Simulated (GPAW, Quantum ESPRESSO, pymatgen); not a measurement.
**Which functional reproduces the cell of KCl (Sylvite)?**

The experiment: a structure determination of KCl (Sylvite) (American Mineralogist 89 204 2004; from the Crystallography Open Database) gives coordinates of symmetry Fm-3m and, in the standard setting, a = 6.2879 Å, at 298.15 K. Of 2 other database entries left by a screen for date, conditions and known doubts (one for each paper, copies merged, outliers from papers on other subjects dropped), 2 agree within 0.3 % on the edges; their volumes differ by -0.4 to +0.2 %. The calculations give a static lattice, without the thermal and zero-point expansion that the measured cell holds, so a cell somewhat smaller than measured can be the better one. The base settings aren't converged: a higher cutoff moves the PBE volume by +3.7 %. How near does each level of theory come, and at what cost?

Program: Quantum ESPRESSO 7.5. Level of theory: plane-wave DFT, scalar-relativistic, without spin-orbit coupling; levels PBE, PBEsol, LDA, vdW-DF-cx, rVV10 and PBE-D3(BJ), program as each step says. Results are calculated unless marked as measured.

Most raw output is cut from this account.

## Step 1: The structure

The structure is cubic, space group Fm-3m (No. 225). Conventional cell: a = 6.288 Å, b = 6.288 Å, c = 6.288 Å, α = 90.00°, β = 90.00°, γ = 90.00°. Nearest to K lie 6 Cl at 3.14 Å. Nearest to Cl lie 6 K at 3.14 Å. Farther neighbours and most contacts between anions are not listed.

## Step 2: PBE, the base run (Quantum ESPRESSO, GBRV 1.5 ultrasoft)

PBE is the base level; it sets the cell against which the other runs are read. The cutoff is 544 eV.

Contents of pw.in:

```
&control
  calculation = 'vc-relax'
  pseudo_dir = './'
  outdir = './tmp'
  disk_io = 'none'
  tstress = .true.
  tprnfor = .true.
  forc_conv_thr = 3.89e-04
  etot_conv_thr = 1.0e-4
  nstep = 60
/
&system
  ibrav = 0
  nat = 2
  ntyp = 2
  ecutwfc = 40
  ecutrho = 240
  occupations = 'smearing'
  smearing = 'fd'
  degauss = 0.00367
/
&electrons
  conv_thr = 1.0e-08
  mixing_beta = 0.4
  electron_maxstep = 120
/
&ions
/
&cell
  press_conv_thr = 0.15
/
ATOMIC_SPECIES
  K 39.098 k_pbe_v1.4.uspp.F.UPF
  Cl 35.450 cl_pbe_v1.4.uspp.F.UPF
CELL_PARAMETERS angstrom
  0.00000000 3.14395000 3.14395000
  3.14395000 0.00000000 3.14395000
  3.14395000 3.14395000 0.00000000
ATOMIC_POSITIONS crystal
  K 0.00000000 0.00000000 0.00000000
  Cl 0.50000000 0.50000000 0.50000000
K_POINTS automatic
  7 7 7 0 0 0
```

Run with:

```sh
$ OMP_NUM_THREADS=1 mpirun -n 4 pw.x -nk 4 -in pw.in > pw.x.log
```

Wall time 19 s (4 MPI ranks of Arm Neoverse V2, shared host); peak memory 0.33 GiB.

Step by step:

```tsv
step	energy less that of the first step (eV)	largest force (eV/Å)	volume (Å³)
1	0.0000	0.0000	62.15
2	0.0000	0.0000	62.20
3	-0.0001	0.0000	62.25
4	-0.0001	0.0000	62.33
5	-0.0002	0.0000	62.45
6	-0.0002	0.0000	62.56
7	-0.0019	0.0000	62.56
```

```tsv
conventional cell, symmetrised	before	after	change
a (Å)	6.288	6.302	+0.2 %
b (Å)	6.288	6.302	+0.2 %
c (Å)	6.288	6.302	+0.2 %
volume (Å³/atom)	31.08	31.28	+0.7 %
```

Final coordinates:

```xyz
2
Lattice="0.0000 3.1508 3.1508 3.1508 0.0000 3.1508 3.1508 3.1508 0.0000" Properties=species:S:1:pos:R:3 pbc="T T T"
K     0.0000    0.0000    0.0000
Cl    3.1508    3.1508    3.1508
```

Quantum ESPRESSO ends a cell relaxation with one calculation on a basis chosen anew, whose energy isn't comparable with those of the walk. The program keeps the symmetry of the start, so no distortion to lower symmetry was tested.

Conventional cell: a = 6.3015 Å (+0.22 %); volume 31.279 Å³ an atom.

PBE: volume error +0.7 %.

## Step 3: PBEsol

PBEsol was built with lattice constants of solids in mind.

pw.in: that of step 2 with these lines changed.

```diff
@@ -32,4 +32,4 @@
 ATOMIC_SPECIES
-  K 39.098 k_pbe_v1.4.uspp.F.UPF
-  Cl 35.450 cl_pbe_v1.4.uspp.F.UPF
+  K 39.098 k_pbesol_v1.4.uspp.F.UPF
+  Cl 35.450 cl_pbesol_v1.4.uspp.F.UPF
 CELL_PARAMETERS angstrom
```

The job ended after 20 s (4 MPI ranks; peak memory 0.33 GiB).

Conventional cell: a = 6.1881 Å (-1.59 %); volume 29.620 Å³ an atom.

The last calculation, on a fresh basis, leaves -0.16 GPa. That residue limits the comparison, and a cutoff test may show a larger error.

PBEsol: volume error -4.7 %, against +0.7 % for PBE; the edges move by 1.80 % at most.

## Step 4: LDA

LDA binds too strongly as a rule, so it should give a small cell.

pw.in: that of step 3 with these lines changed.

```diff
@@ -32,4 +32,4 @@
 ATOMIC_SPECIES
-  K 39.098 k_pbesol_v1.4.uspp.F.UPF
-  Cl 35.450 cl_pbesol_v1.4.uspp.F.UPF
+  K 39.098 k_lda_v1.4.uspp.F.UPF
+  Cl 35.450 cl_lda_v1.4.uspp.F.UPF
 CELL_PARAMETERS angstrom
```

Wall time 21 s (4 MPI ranks); peak memory 0.32 GiB; 85 s of CPU time.

Conventional cell: a = 6.0469 Å (-3.83 %); volume 27.638 Å³ an atom.

The last calculation, on a fresh basis, leaves -0.40 GPa. That residue limits the comparison, and a cutoff test may show a larger error.

LDA: volume error -11.1 %, against +0.7 % for PBE; the edges move by 4.04 % at most.

## Step 5: vdW-DF-cx

vdW-DF-cx is a nonlocal functional that holds dispersion in the density itself; it runs on the PBE potentials.

pw.in: that of step 4 with these lines changed.

```diff
@@ -20,2 +20,3 @@
   degauss = 0.00367
+  input_dft = 'vdw-df-cx'
 /
@@ -32,4 +33,4 @@
 ATOMIC_SPECIES
-  K 39.098 k_lda_v1.4.uspp.F.UPF
-  Cl 35.450 cl_lda_v1.4.uspp.F.UPF
+  K 39.098 k_pbe_v1.4.uspp.F.UPF
+  Cl 35.450 cl_pbe_v1.4.uspp.F.UPF
 CELL_PARAMETERS angstrom
```

Elapsed: 46 s, on 4 MPI ranks; peak memory 0.52 GiB.

Conventional cell: a = 6.2276 Å (-0.96 %); volume 30.190 Å³ an atom.

The last calculation, on a fresh basis, leaves -0.10 GPa. That residue limits the comparison, and a cutoff test may show a larger error.

vdW-DF-cx: volume error -2.9 %, against +0.7 % for PBE; the edges move by 1.17 % at most.

## Step 6: PBE, fixed cell

Holding the measured cell shows how hard the functional pushes on it.

pw.in: that of step 5 with these lines changed.

```diff
@@ -1,3 +1,3 @@
 &control
-  calculation = 'vc-relax'
+  calculation = 'relax'
   pseudo_dir = './'
@@ -20,3 +20,2 @@
   degauss = 0.00367
-  input_dft = 'vdw-df-cx'
 /
@@ -28,5 +27,2 @@
 &ions
-/
-&cell
-  press_conv_thr = 0.15
 /
```

Wall time 4.2 s (4 MPI ranks); peak memory 0.31 GiB; 16 s of CPU time.

Fixed cell: the pressure is +0.2 GPa.

## Step 7: rVV10

rVV10 joins a stiff exchange to a nonlocal correlation term; it runs on the PBE potentials.

pw.in: that of step 6 with these lines changed.

```diff
@@ -1,3 +1,3 @@
 &control
-  calculation = 'relax'
+  calculation = 'vc-relax'
   pseudo_dir = './'
@@ -20,2 +20,3 @@
   degauss = 0.00367
+  input_dft = 'rvv10'
 /
@@ -27,2 +28,5 @@
 &ions
+/
+&cell
+  press_conv_thr = 0.15
 /
```

It took 37 s on 4 MPI ranks; peak memory 0.51 GiB.

Conventional cell: a = 6.1834 Å (-1.66 %); volume 29.553 Å³ an atom.

The last calculation, on a fresh basis, leaves -0.20 GPa. That residue limits the comparison, and a cutoff test may show a larger error.

rVV10: volume error -4.9 %, against +0.7 % for PBE; the edges move by 1.87 % at most.

## Step 8: PBE (QE, PseudoDojo)

Quantum ESPRESSO runs PBE again with another set of potentials, PseudoDojo 0.4.1 norm-conserving, and a cutoff of 1143 eV that wasn't tested.

pw.in: that of step 7 with these lines changed.

```diff
@@ -15,4 +15,4 @@
   ntyp = 2
-  ecutwfc = 40
-  ecutrho = 240
+  ecutwfc = 84
+  ecutrho = 336
   occupations = 'smearing'
@@ -20,3 +20,2 @@
   degauss = 0.00367
-  input_dft = 'rvv10'
 /
@@ -33,4 +32,4 @@
 ATOMIC_SPECIES
-  K 39.098 k_pbe_v1.4.uspp.F.UPF
-  Cl 35.450 cl_pbe_v1.4.uspp.F.UPF
+  K 39.098 K.upf
+  Cl 35.450 Cl.upf
 CELL_PARAMETERS angstrom
```

Elapsed: 35 s, on 4 MPI ranks; peak memory 0.32 GiB; 2.3 min of CPU time.

Conventional cell: a = 6.3798 Å (+1.46 %); volume 32.459 Å³ an atom.

PBE (QE, PseudoDojo): volume error +4.4 %, against +0.7 % for PBE; the edges move by 1.24 % at most; the base run's own cutoff isn't converged, which accounts for much of it.

## Step 9: PBE-D3(BJ)

Semilocal functionals miss long-range dispersion, so an attractive term is added, which should shrink the cell.

pw.in: that of step 8 with these lines changed.

```diff
@@ -15,4 +15,4 @@
   ntyp = 2
-  ecutwfc = 84
-  ecutrho = 336
+  ecutwfc = 40
+  ecutrho = 240
   occupations = 'smearing'
@@ -20,2 +20,5 @@
   degauss = 0.00367
+  vdw_corr = 'dft-d3'
+  dftd3_version = 4
+  dftd3_threebody = .false.
 /
@@ -32,4 +35,4 @@
 ATOMIC_SPECIES
-  K 39.098 K.upf
-  Cl 35.450 Cl.upf
+  K 39.098 k_pbe_v1.4.uspp.F.UPF
+  Cl 35.450 cl_pbe_v1.4.uspp.F.UPF
 CELL_PARAMETERS angstrom
```

Wall time 20 s (4 MPI ranks); peak memory 0.36 GiB.

Conventional cell: a = 6.2077 Å (-1.28 %); volume 29.902 Å³ an atom.

The last calculation, on a fresh basis, leaves -0.13 GPa. That residue limits the comparison, and a cutoff test may show a larger error.

PBE-D3(BJ): volume error -3.8 %, against +0.7 % for PBE; the edges move by 1.49 % at most.

## Step 10: All runs together

```tsv
run	Δa (%)	ΔV (%)	wall time
PBE	+0.22	+0.7	19 s
PBEsol	-1.59	-4.7	20 s
LDA	-3.83	-11.1	21 s
vdW-DF-cx	-0.96	-2.9	46 s
rVV10	-1.66	-4.9	37 s
PBE (QE, PseudoDojo)	+1.46	+4.4	35 s
PBE-D3(BJ)	-1.28	-3.8	20 s
```

Quantum ESPRESSO times are on 4 MPI ranks of Arm Neoverse V2, shared host.

## Step 11: Outcome

```json
{"measured volume": "31.076 Å³ an atom", "range over the levels shown, base settings": "-11.1 to +0.7 %", "a, PBE": "6.3015 Å (measured 6.2879 Å)"}
```

What this shows: Among the levels shown here at base settings, second runs of a level in another program or with other potentials apart, nearest the measured volume is PBE (+0.7 %) and furthest LDA (-11.1 %). Thermal and zero-point motion add to the measured volume, from a few tenths of a percent in stiff or open networks to a few percent in soft salts, soft metals and crystals of the lightest elements, and a static lattice lacks it, so the fair target lies somewhat below the measured value, by an amount that wasn't calculated. The other entries differ from the reference by up to 0.4 % in volume. The order among levels that lie close together is therefore not settled, and convergence was looked at for the base level at most. LDA and PBE bracket the measured volume, as they mostly do. Dispersion changes the volume by -4.4 points in PBE-D3(BJ). PBE (QE, PseudoDojo) lands +3.8 points from the PBE run with GBRV potentials; the base run's own cutoff isn't converged, which accounts for much of it. A further PBE run with a higher cutoff moved an edge by 1.22 % and the volume by +3.7 %, so the base settings aren't converged to better than that, and agreement or rank within it isn't safe. Among the Quantum ESPRESSO levels shown, wall times run from 19 s (PBE) to 46 s (vdW-DF-cx); they depend on the number of relaxation steps and on a shared host as well as on the functional. The series held 11 more runs that this account leaves out, of which 2 used unsound settings on purpose. Further levels at base settings are among them, so «nearest», «furthest» and the ranges hold for the levels shown alone.

[Logs are printed without paths, hosts, clocks, repeated set-up lines and the standing remarks that a program may print on its own settings, such as how far it seeks lower states.]

[Hosts, paths, dates, database ids (printed as entryN), source tags and the programs' standing remarks are cut or masked in the printed files.]

[Quantum ESPRESSO's closing line is left out.]
